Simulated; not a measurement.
# Meshes and cutoff for the phonons of KF (Pm-3m), part 2 of 4

Wanted: convergence of the phonons of KF (Pm-3m) against cost.

DFT LDA, scalar-relativistic, plane waves, PAW; PAW set soft_1.

So far, highest frequency on the path or at a solved wavevector (cm⁻¹): step 3 (response at finite wavevector) 337; step 4 (q mesh 2×2×2) 337. The relaxed cell has a = 3.083 Å (conventional setting).

## 5. Another q mesh, k-mesh 9×9×9, q mesh 3×3×3

The q mesh is changed to 3×3×3, to see how far the force constants must reach; the k mesh is 9×9×9, against 8×8×8 in the base run, so that the q mesh divides it.

input.yaml reads:

```yaml
crystal:
  lattice:
    - [3.0831865733, 0.0, 0.0]
    - [0.0, 3.0831865733, 0.0]
    - [0.0, 0.0, 3.0831865733]
  atoms:
    - { symbol: K, position: [0.0, 0.0, 0.0] }
    - { symbol: F, position: [0.5, 0.5, 0.5] }
kpoints:
  mp_grid: { grid: [9, 9, 9] }
hamiltonian:
  xc: lda
  pseudopotentials: { kind: paw, paw: { folder: soft_1 }, xc_functional: pbe }
scf:
  occupations: { method: fixed }
output:
  eigenvalues: true
phonons:
  method: dfpt
  qmesh: [3, 3, 3]
  temperatures: { t_max: 1000, t_step: 50 }
  qpath:
    path:
      - [[0.0, 0.0, 0.0], [0.0, 0.5, 0.0], [0.5, 0.5, 0.0], [0.0, 0.0, 0.0], [0.5, 0.5, 0.5], [0.0, 0.5, 0.0]]
      - [[0.5, 0.5, 0.5], [0.5, 0.5, 0.0]]
    npoints: 10
  non_analytic_term:
    high_frequency_dielectric_tensor: [[2.312, 0.0, 0.0], [0.0, 2.312, 0.0], [0.0, 0.0, 2.312]]
    born_effective_charges:
      - { species: K, tensor: [[1.1926, 0.0, 0.0], [0.0, 1.1926, 0.0], [0.0, 0.0, 1.1926]] }
      - { species: F, tensor: [[-1.1926, 0.0, 0.0], [0.0, -1.1926, 0.0], [0.0, 0.0, -1.1926]] }
    source: "zone-centre run at this cell"
```

Started as:

```console
> dft run input.yaml --threads 4 --pin off --max-ram 10240MiB --backend cpu --events-out ev --progress --plain --runs-dir out
```

Numbers of over 12 decimals in the logs are rounded to 6 here.

The program printed:

```text
[...]
Crystal: 2 atoms, lattice volume = 29.309 Å³
Basis set: ecut = 420 eV, 587 PW (Γ), exchange–correlation on 48×48×48 points (8 copies of the dense FFT grid, shifted against one another)
Bands: 12, of which v1, the nominal top of the filled ones, is band 8 counted from 1 (7 counted from 0)
Symmetry: 48 space group operations
k-points: 35 of 729
[...]
k-point 34: bands = [... 4 lower, -6.4072, 2.2694, 2.2694, 2.3466, 14.5870, 14.7694, 14.7694, 19.0217]
[...]
ASR residual: 4.809e-5 → 0.000e0 eV/Å²; symmetrization residual: 8.819e-7 eV/Å²
  ASR residual per site (eV/Å²): 7.04e-6 4.81e-5
  Γ frequencies (cm⁻¹): 0.00 0.00 0.00 180.81 180.81 180.81
--- Phonons (arbitrary-q DFPT): 4 irreducible q on the 3×3×3 mesh ---
[...]
interpolated dispersion: 63 rows × 6 modes
[...]
[key lines of the parts left out:]
SCF converged after 10 iterations
Free energy (F): -2292.679719 eV
Fermi energy:    3.630767 eV
```

Elapsed: 16 s, on 4 threads of Arm Neoverse V2, shared host; peak memory 0.66 GiB.

Frequencies (cm⁻¹) solved at each irreducible wavevector; negative means imaginary. Frequencies by wavevector, by row:

| q in reciprocal lattice units | star | mode 1 | mode 2 | mode 3 | mode 4 | mode 5 | mode 6 |
| --- | --- | --- | --- | --- | --- | --- | --- |
| 0 0 0 | 1 | 0 | 0 | 0 | 180.8 | 180.8 | 180.8 |
| 0 0 0.3333 | 6 | 72 | 72 | 163.6 | 163.6 | 191.2 | 314.1 |
| 0 0.3333 0.3333 | 12 | 72.1 | 148.6 | 159.6 | 189.6 | 219.7 | 250.4 |
| 0.3333 0.3333 0.3333 | 8 | 157 | 157 | 175.1 | 215 | 215 | 224 |

The mean frequency is 175.5 cm⁻¹, -0.1 cm⁻¹ against the base run, whose k mesh differs too.

## 6. Another q mesh, k-mesh 12×12×12, q mesh 6×6×6

The q mesh is changed to 6×6×6, to see how far the force constants must reach; the k mesh is 12×12×12, against 8×8×8 in the base run, so that the q mesh divides it.

input.yaml: that of step 5 with these lines changed.

```diff
@@ -9,3 +9,3 @@
 kpoints:
-  mp_grid: { grid: [9, 9, 9] }
+  mp_grid: { grid: [12, 12, 12] }
 hamiltonian:
@@ -19,3 +19,3 @@
   method: dfpt
-  qmesh: [3, 3, 3]
+  qmesh: [6, 6, 6]
   temperatures: { t_max: 1000, t_step: 50 }
```

The program printed:

```text
[...]
Crystal: 2 atoms, lattice volume = 29.309 Å³
Basis set: ecut = 420 eV, 587 PW (Γ), exchange–correlation on 48×48×48 points (8 copies of the dense FFT grid, shifted against one another)
Bands: 12, of which v1, the nominal top of the filled ones, is band 8 counted from 1 (7 counted from 0)
Symmetry: 48 space group operations
k-points: 84 of 1728
[...]
k-point 83: bands = [... 4 lower, -6.4246, 2.2118, 2.2118, 2.2118, 14.7229, 14.7229, 14.7229, 20.2490]
[...]
ASR residual: 7.443e-5 → 0.000e0 eV/Å²; symmetrization residual: 1.684e-7 eV/Å²
  ASR residual per site (eV/Å²): 7.82e-6 7.44e-5
  Γ frequencies (cm⁻¹): 0.00 0.00 0.00 180.81 180.81 180.81
--- Phonons (arbitrary-q DFPT): 20 irreducible q on the 6×6×6 mesh ---
[...]
interpolated dispersion: 63 rows × 6 modes
[...]
[key lines of the parts left out:]
SCF converged after 10 iterations
Free energy (F): -2292.679656 eV
Fermi energy:    3.632236 eV
```

Run time: 4.5 min. Hardware: 4 threads; peak memory 1.7 GiB; 18 min of CPU time.

The mean frequency is 175.6 cm⁻¹, +0.0 cm⁻¹ against the base run, whose k mesh differs too.

## 7. The series together

Times are for 4 threads of Arm Neoverse V2, shared host. Results by setting:

| no. | q mesh | k-mesh | mean frequency (cm⁻¹) | lowest frequency on the path (cm⁻¹) | time | memory (GiB) |
| --- | --- | --- | --- | --- | --- | --- |
| 1 | 2×2×2 | 8×8×8 | 174.9 | 0 | 6.8 s | 0.49 |
| 2 | 3×3×3 | 9×9×9 | 175.5 | 0 | 16 s | 0.66 |
| 3 | 6×6×6 | 12×12×12 | 175.6 | 0 | 4.5 min | 1.7 |

The runs together. Phonon density of states against wavenumber; read off at these points; values in 1/cm⁻¹/cell:

| wavenumber (cm⁻¹) | 2×2×2, 8×8×8 | 3×3×3, 9×9×9 | 6×6×6, 12×12×12 |
| --- | --- | --- | --- |
| 2 | 1.0e-5 | 1.0e-5 | 1.0e-5 |
| 12 | 1.4e-4 | 1.4e-4 | 1.4e-4 |
| 28 | 7.9e-4 | 7.7e-4 | 8.1e-4 |
| 38 | 0.00186 | 0.00174 | 0.00166 |
| 48 | 0.00314 | 0.00296 | 0.00288 |
| 62 | 0.00689 | 0.00652 | 0.00645 |
| 72 | 0.0201 | 0.0195 | 0.0194 |
| 82 | 0.0246 | 0.0244 | 0.0241 |
| 92 | 0.0191 | 0.0189 | 0.0189 |
| 108 | 0.0164 | 0.0162 | 0.0162 |
| 118 | 0.0159 | 0.0159 | 0.0158 |
| 128 | 0.0158 | 0.0157 | 0.0161 |
| 142 | 0.0234 | 0.0229 | 0.0227 |
| 152 | 0.0346 | 0.0326 | 0.0333 |
| 162 | 0.0469 | 0.0455 | 0.0462 |
| 178 | 0.0642 | 0.062 | 0.0612 |
| 188 | 0.0536 | 0.0537 | 0.0537 |
| 198 | 0.0273 | 0.0334 | 0.0286 |
| 212 | 0.0345 | 0.0330 | 0.0335 |
| 222 | 0.0269 | 0.0256 | 0.0269 |
| 232 | 0.0375 | 0.0408 | 0.0310 |
| 248 | 0.0120 | 0.0116 | 0.0115 |
| 258 | 0.0101 | 0.00993 | 0.00998 |
| 268 | 0.00924 | 0.00912 | 0.00924 |
| 278 | 0.00875 | 0.00867 | 0.00883 |
| 292 | 0.00837 | 0.00832 | 0.00848 |
| 302 | 0.00608 | 0.00602 | 0.00604 |
| 312 | 0.00465 | 0.00461 | 0.00456 |
| 328 | 0.00264 | 0.00261 | 0.00258 |
| 338 | 1.0e-4 | 1.2e-4 | 1.5e-4 |

The runs together, line C_V. The C_V by temperature; values in J/mol-atom/K:

| temperature (K) | 2×2×2, 8×8×8 | 3×3×3, 9×9×9 | 6×6×6, 12×12×12 |
| --- | --- | --- | --- |
| 0 | 0 | 0 | 0 |
| 50 | 5.83 | 5.75 | 5.74 |
| 100 | 15.1 | 15.1 | 15.1 |
| 150 | 19.6 | 19.6 | 19.6 |
| 200 | 21.7 | 21.7 | 21.7 |
| 250 | 22.8 | 22.8 | 22.8 |
| 300 | 23.4 | 23.4 | 23.4 |
| 350 | 23.8 | 23.8 | 23.8 |
| 400 | 24.1 | 24.0 | 24.0 |
| 450 | 24.2 | 24.2 | 24.2 |
| 500 | 24.4 | 24.4 | 24.4 |
| 550 | 24.5 | 24.5 | 24.5 |
| 600 | 24.5 | 24.5 | 24.5 |
| 650 | 24.6 | 24.6 | 24.6 |
| 700 | 24.6 | 24.6 | 24.6 |
| 750 | 24.7 | 24.7 | 24.7 |
| 800 | 24.7 | 24.7 | 24.7 |
| 850 | 24.7 | 24.7 | 24.7 |
| 900 | 24.8 | 24.8 | 24.8 |
| 950 | 24.8 | 24.8 | 24.8 |
| 1000 | 24.8 | 24.8 | 24.8 |

## 8. Another k mesh, k-mesh 2×2×2, q mesh 2×2×2

The k mesh is changed to 2×2×2 on a small fixed q mesh, to find the coarsest that serves.

input.yaml, the sections that differ from step 6:

```yaml
kpoints:
  mp_grid: { grid: [2, 2, 2] }
phonons:
  method: dfpt
  dielectric: true
  rigid_motions: translations
  qmesh: [2, 2, 2]
  temperatures: { t_max: 1000, t_step: 50 }
  qpath:
    path:
      - [[0.0, 0.0, 0.0], [0.0, 0.5, 0.0], [0.5, 0.5, 0.0], [0.0, 0.0, 0.0], [0.5, 0.5, 0.5], [0.0, 0.5, 0.0]]
      - [[0.5, 0.5, 0.5], [0.5, 0.5, 0.0]]
    npoints: 10
# crystal, hamiltonian, scf, output: as in step 6
```

The program printed:

```text
[...]
Crystal: 2 atoms, lattice volume = 29.309 Å³
Basis set: ecut = 420 eV, 587 PW (Γ), exchange–correlation on 48×48×48 points (8 copies of the dense FFT grid, shifted against one another)
Bands: 12, of which v1, the nominal top of the filled ones, is band 8 counted from 1 (7 counted from 0)
Symmetry: 48 space group operations
k-points: 6 of 8 (irreducible under 8 space group operations)
[...]
SCF iter   1: F=—  HF=-2295.614508 eV  |F-HF|=—  |Δ(HF+E_count)|=         —  Δρ=2.17e-1  dr2=1.16e1  ethr=3.10e-3  ⟨swp⟩=5.0  Hψ=400  notcnv=0  defer=5
[...]
SCF iter  10: F=-2292.521457 eV  HF=-2292.521457 eV  |F-HF|=0.00e0  |Δ(HF+E_count)|=  5.09e-11  Δρ=7.64e-8  dr2=1.46e-12  ethr=1.00e-12  ⟨swp⟩=6.3  Hψ=369  notcnv=0
SCF 1 converged in 10 iterations: F = -2292.521457 eV  dr2 = 1.46e-12
[...]
DFPT response loops at Γ: preconditioner auto → none (the input reference at scf.mixing.eps_inf says where Resta's filter doesn't serve); β = 0.50; Broyden in place of MSR1
── the response to a field inside a basis, on 4×4×4 k-points: an SCF that follows is theirs, and a resumed run solves both again ──
Bands: 9, of which v1, the nominal top of the filled ones, is band 8 counted from 1 (7 counted from 0)
k-points: 4 of 64
[...]
Eigensolver: Dense (4 Hₖ)
SCF iter   1: F=—  HF=-2292.685029 eV  |F-HF|=—  |Δ(HF+E_count)|=         —  Δρ=4.39e-3  dr2=4.89e-3  ethr=1.00e-1
[...]
SCF iter   5: F=-2292.683714 eV  HF=-2292.683714 eV  |F-HF|=8.29e-9  |Δ(HF+E_count)|=   3.49e-7  Δρ=9.37e-6  dr2=1.14e-8  ethr=1.03e-8
SCF 1 converged in 5 iterations: F = -2292.683714 eV  dr2 = 1.14e-8
[...]
WARN: field response: ε∞ stands inside a basis, on 4×4×4 points; the force constants stand on the 2×2×2 k-mesh, whose period is 9.56 times the interband length at k = (0.0000, 0.0000, 0.0000), direct gap 7.148 eV, under 14: take them and everything formed from them as unconverged, and compare with a denser kpoints.mp_grid
[...]
SCF converged after 10 iterations
Free energy (F): -2292.521457 eV
[...]
Internal energy: -2292.521457 eV  (E = F + TS)
E sigma→0 (E₀):  -2292.521457 eV
Fermi energy:    3.731921 eV
[...]
--- Band table (eV; the first three rows and the last of 6) ---
  k-point 0: bands = [... 4 lower, -5.5355, 3.7287, 3.7287, 3.7287, 10.8767, 11.9012, 11.9012, 18.3482]
  k-point 1: bands = [... 4 lower, -5.3332, 2.1829, 3.4986, 3.4986, 13.1051, 13.9264, 15.9832, 16.8332]
  k-point 2: bands = [... 4 lower, -5.2007, 3.0942, 3.0942, 3.7319, 12.3861, 12.9850, 16.0565, 16.0565]
  k-point 5: bands = [... 4 lower, -6.4071, 2.2940, 2.2940, 2.2940, 14.7591, 14.7591, 14.7591, 20.2637]
--- Phonons (Γ-DFPT): 2 representative perturbations + reference, on 6 of 8 k-points (Σ response iterations 6) ---
  k mesh reduced under 8 symmetry operations, with k and −k counted as one. Each operation leaves every solved perturbation unchanged. A smaller set is not considered because the run solves the response to a homogeneous field
  ASR residual: 4.244e-5 → 0.000e0 eV/Å²; symmetrization residual: 7.121e-7 eV/Å²
  ASR residual per site (eV/Å²): 1.34e-5 4.24e-5
  Γ frequencies (cm⁻¹): 0.00 0.00 0.00 143.20 143.20 143.20
  ε∞ (high-frequency dielectric tensor):
        2.311768    -0.000000     0.000000
       -0.000000     2.311768     0.000000
        0.000000     0.000000     2.311768
  ε⁰ (static dielectric tensor: ions relaxed, cell fixed):
       11.384146    -0.000000    -0.000000
       -0.000000    11.384146    -0.000000
       -0.000000    -0.000000    11.384146
  ε⁰ − ε∞ (ionic part):
        9.072378     0.000000    -0.000000
        0.000000     9.072378    -0.000000
       -0.000000    -0.000000     9.072378
  softest optical mode at Γ: 143.20 cm⁻¹; the repairs (sum rule, projections) moved no ω² at Γ by more than (0.82 cm⁻¹)²
  Born effective charges Z* (e; rows j = field, columns β = displacement):
    site 0:
         1.19033    0.00000    0.00000
        -0.00000    1.19033    0.00000
         0.00000    0.00000    1.19033
    site 1:
        -1.19033   -0.00000    0.00000
         0.00000   -1.19033    0.00000
         0.00000    0.00000   -1.19033
  Z* charge neutrality: 3.370e-3 e pre-enforcement
  solved inside a basis spanned on kpoints, on 4×4×4 k-points, its susceptibility summed on 8×8×8: ε∞ is read to err by 4.7e-3, Z* by 4.8e-2 e (field_mesh: kpoints solves on kpoints); Z* is corrected for what the basis lacks
  optical modes at Γ without the LO–TO term, one row a degenerate level:
      ω (cm⁻¹)  modes    IR ((D/Å)²/amu)
        143.20      3             7.6700
  optical modes at Γ + LO–TO along q̂ = [1.0000, 0.0000, 0.0000]:
      ω (cm⁻¹)  modes    IR ((D/Å)²/amu)
        143.20      2             5.1133
        317.79      1             2.5567
  optical modes at Γ + LO–TO along q̂ = [0.0000, 1.0000, 0.0000]:
      ω (cm⁻¹)  modes    IR ((D/Å)²/amu)
        143.20      2             5.1133
        317.79      1             2.5567
  optical modes at Γ + LO–TO along q̂ = [0.0000, 0.0000, 1.0000]:
      ω (cm⁻¹)  modes    IR ((D/Å)²/amu)
        143.20      2             5.1133
        317.79      1             2.5567
--- Phonons (arbitrary-q DFPT): 4 irreducible q on the 2×2×2 mesh ---
[...]
interpolated dispersion: 63 rows × 6 modes
[...]
```

Elapsed: 3.1 s, on 4 threads; peak memory 0.41 GiB.

The run finished; it serves as a test, and its numbers are not taken as the result.

## 9. Another k mesh, k-mesh 4×4×4, q mesh 2×2×2

The k mesh is changed to 4×4×4 on a small fixed q mesh, to find the coarsest that serves.

input.yaml: that of step 8 with these lines changed.

```diff
@@ -9,3 +9,3 @@
 kpoints:
-  mp_grid: { grid: [2, 2, 2] }
+  mp_grid: { grid: [4, 4, 4] }
 hamiltonian:
```

The program printed:

```text
[...]
Crystal: 2 atoms, lattice volume = 29.309 Å³
Basis set: ecut = 420 eV, 587 PW (Γ), exchange–correlation on 48×48×48 points (8 copies of the dense FFT grid, shifted against one another)
Bands: 12, of which v1, the nominal top of the filled ones, is band 8 counted from 1 (7 counted from 0)
Symmetry: 48 space group operations
k-points: 18 of 64 (irreducible under 8 space group operations, time reversal used)
[...]
SCF iter   1: F=—  HF=-2296.065675 eV  |F-HF|=—  |Δ(HF+E_count)|=         —  Δρ=2.35e-1  dr2=1.37e1  ethr=3.10e-3  ⟨swp⟩=4.7  Hψ=1230  notcnv=0  defer=12
[...]
SCF iter  10: F=-2292.678785 eV  HF=-2292.678785 eV  |F-HF|=1.82e-12  |Δ(HF+E_count)|=  4.01e-10  Δρ=8.28e-8  dr2=1.78e-12  ethr=1.00e-12  ⟨swp⟩=6.6  Hψ=1138  notcnv=0
SCF 1 converged in 10 iterations: F = -2292.678785 eV  dr2 = 1.78e-12
[...]
Bands: 9, of which v1, the nominal top of the filled ones, is band 8 counted from 1 (7 counted from 0)
k-points: 4 of 64
[...]
Eigensolver: Dense (4 Hₖ)
SCF iter   1: F=—  HF=-2292.682322 eV  |F-HF|=—  |Δ(HF+E_count)|=         —  Δρ=8.23e-4  dr2=2.71e-5  ethr=1.00e-1
[...]
SCF iter   4: F=-2292.682310 eV  HF=-2292.682310 eV  |F-HF|=5.30e-10  |Δ(HF+E_count)|=   1.26e-6  Δρ=1.47e-5  dr2=1.63e-8  ethr=2.57e-8
SCF 1 converged in 4 iterations: F = -2292.682310 eV  dr2 = 1.63e-8
[...]
SCF converged after 10 iterations
Free energy (F): -2292.678785 eV
[...]
Internal energy: -2292.678785 eV  (E = F + TS)
E sigma→0 (E₀):  -2292.678785 eV
Fermi energy:    3.633029 eV
[...]
--- Band table (eV; the first three rows and the last of 18) ---
  k-point 0: bands = [... 4 lower, -5.5551, 3.6315, 3.6315, 3.6315, 10.8528, 11.8911, 11.8911, 18.3348]
  k-point 1: bands = [... 4 lower, -5.4556, 2.7943, 3.5222, 3.5222, 12.3998, 12.4164, 13.6532, 17.4696]
  k-point 2: bands = [... 4 lower, -5.3526, 2.1031, 3.4034, 3.4034, 13.0961, 13.8897, 15.9570, 16.8136]
  k-point 17: bands = [... 4 lower, -6.4248, 2.2125, 2.2125, 2.2125, 14.7230, 14.7230, 14.7230, 20.2488]
[...]
ASR residual: 5.214e-5 → 0.000e0 eV/Å²; symmetrization residual: 1.392e-7 eV/Å²
  ASR residual per site (eV/Å²): 9.97e-6 5.21e-5
  Γ frequencies (cm⁻¹): 0.00 0.00 0.00 180.70 180.70 180.70
  ε∞ (high-frequency dielectric tensor):
        2.311621     0.000000     0.000000
        0.000000     2.311621     0.000000
        0.000000     0.000000     2.311621
  ε⁰ (static dielectric tensor: ions relaxed, cell fixed):
        8.006982    -0.000000     0.000000
       -0.000000     8.006982     0.000000
        0.000000     0.000000     8.006982
  ε⁰ − ε∞ (ionic part):
        5.695361    -0.000000     0.000000
       -0.000000     5.695361     0.000000
        0.000000     0.000000     5.695361
[...]
Born effective charges Z* (e; rows j = field, columns β = displacement):
    site 0:
         1.19005    0.00000    0.00000
        -0.00000    1.19005    0.00000
         0.00000    0.00000    1.19005
    site 1:
        -1.19005   -0.00000    0.00000
         0.00000   -1.19005    0.00000
         0.00000    0.00000   -1.19005
  Z* charge neutrality: 3.509e-3 e pre-enforcement
[...]
optical modes at Γ without the LO–TO term, one row a degenerate level:
      ω (cm⁻¹)  modes    IR ((D/Å)²/amu)
        180.70      3             7.6664
  optical modes at Γ + LO–TO along q̂ = [1.0000, 0.0000, 0.0000]:
      ω (cm⁻¹)  modes    IR ((D/Å)²/amu)
        180.70      2             5.1110
        336.30      1             2.5555
  optical modes at Γ + LO–TO along q̂ = [0.0000, 1.0000, 0.0000]:
      ω (cm⁻¹)  modes    IR ((D/Å)²/amu)
        180.70      2             5.1110
        336.30      1             2.5555
  optical modes at Γ + LO–TO along q̂ = [0.0000, 0.0000, 1.0000]:
      ω (cm⁻¹)  modes    IR ((D/Å)²/amu)
        180.70      2             5.1110
        336.30      1             2.5555
--- Phonons (arbitrary-q DFPT): 4 irreducible q on the 2×2×2 mesh ---
[...]
interpolated dispersion: 63 rows × 6 modes
[...]
```

The job ended after 3.8 s (4 threads; peak memory 0.4 GiB).

The run finished; it serves as a test, and its numbers are not taken as the result.

## 10. Another k mesh, k-mesh 6×6×6, q mesh 2×2×2

The k mesh is changed to 6×6×6 on a small fixed q mesh, to find the coarsest that serves.

input.yaml: that of step 9 with these lines changed.

```diff
@@ -9,3 +9,3 @@
 kpoints:
-  mp_grid: { grid: [4, 4, 4] }
+  mp_grid: { grid: [6, 6, 6] }
 hamiltonian:
```

The program printed:

```text
[...]
Crystal: 2 atoms, lattice volume = 29.309 Å³
Basis set: ecut = 420 eV, 587 PW (Γ), exchange–correlation on 48×48×48 points (8 copies of the dense FFT grid, shifted against one another)
Bands: 12, of which v1, the nominal top of the filled ones, is band 8 counted from 1 (7 counted from 0)
Symmetry: 48 space group operations
k-points: 40 of 216 (irreducible under 8 space group operations, time reversal used)
[...]
optical modes at Γ + LO–TO along q̂ = [0.0000, 1.0000, 0.0000]:
      ω (cm⁻¹)  modes    IR ((D/Å)²/amu)
        180.81      2             5.1325
        336.85      1             2.5662
  optical modes at Γ + LO–TO along q̂ = [0.0000, 0.0000, 1.0000]:
      ω (cm⁻¹)  modes    IR ((D/Å)²/amu)
        180.81      2             5.1325
        336.85      1             2.5662
--- Phonons (arbitrary-q DFPT): 4 irreducible q on the 2×2×2 mesh ---
[...]
interpolated dispersion: 63 rows × 6 modes
[...]
[key lines of the parts left out:]
SCF converged after 10 iterations
Free energy (F): -2292.679712 eV
Fermi energy:    3.632272 eV
```

The job ended after 4.7 s (4 threads; peak memory 0.44 GiB; 17 s of CPU time).

The highest optical mode at the zone centre (no LO-TO term) is 180.8 cm⁻¹, +0.0 cm⁻¹ against the base run.

## 11. Another k mesh, q mesh 2×2×2

The k mesh is changed to 8×8×8 on a small fixed q mesh, to find the coarsest that serves.

input.yaml: that of step 10 with these lines changed.

```diff
@@ -9,3 +9,3 @@
 kpoints:
-  mp_grid: { grid: [6, 6, 6] }
+  mp_grid: { grid: [8, 8, 8] }
 hamiltonian:
```

The program printed:

```text
[...]
Crystal: 2 atoms, lattice volume = 29.309 Å³
Basis set: ecut = 420 eV, 587 PW (Γ), exchange–correlation on 48×48×48 points (8 copies of the dense FFT grid, shifted against one another)
Bands: 12, of which v1, the nominal top of the filled ones, is band 8 counted from 1 (7 counted from 0)
Symmetry: 48 space group operations
k-points: 75 of 512 (irreducible under 8 space group operations, time reversal used)
[...]
optical modes at Γ + LO–TO along q̂ = [0.0000, 1.0000, 0.0000]:
      ω (cm⁻¹)  modes    IR ((D/Å)²/amu)
        180.81      2             5.1325
        336.84      1             2.5663
  optical modes at Γ + LO–TO along q̂ = [0.0000, 0.0000, 1.0000]:
      ω (cm⁻¹)  modes    IR ((D/Å)²/amu)
        180.81      2             5.1325
        336.84      1             2.5663
--- Phonons (arbitrary-q DFPT): 4 irreducible q on the 2×2×2 mesh ---
[...]
interpolated dispersion: 63 rows × 6 modes
[...]
[key lines of the parts left out:]
SCF converged after 10 iterations
Free energy (F): -2292.679552 eV
Fermi energy:    3.632211 eV
```

Elapsed: 7.9 s, on 4 threads; peak memory 0.49 GiB; 29 s of CPU time.

Frequencies (cm⁻¹) solved at each irreducible wavevector; negative means imaginary. Frequencies by wavevector, by row:

| q in reciprocal lattice units | star | mode 1 | mode 2 | mode 3 | mode 4 | mode 5 | mode 6 |
| --- | --- | --- | --- | --- | --- | --- | --- |
| 0 0 0 | 1 | 0 | 0 | 0 | 180.8 | 180.8 | 180.8 |
| 0 0 -0.5 | 3 | 87 | 87 | 155.4 | 155.4 | 234.5 | 295.3 |
| 0 -0.5 -0.5 | 3 | 67.9 | 138.2 | 182.8 | 182.8 | 231.1 | 231.1 |
| -0.5 -0.5 -0.5 | 1 | 172.5 | 172.5 | 172.5 | 229.8 | 229.8 | 229.8 |

The highest optical mode at the zone centre (no LO-TO term) is 180.8 cm⁻¹, +0.0 cm⁻¹ against the base run.

(Part 2 of 4 ends here.)

[Logs are printed without paths, hosts, clocks, repeated set-up lines and the standing remarks that a program may print on its own settings, such as how far it seeks lower states.]

[Hosts, paths, dates, database ids (printed as entryN), source tags and the programs' standing remarks are cut or masked in the printed files.]
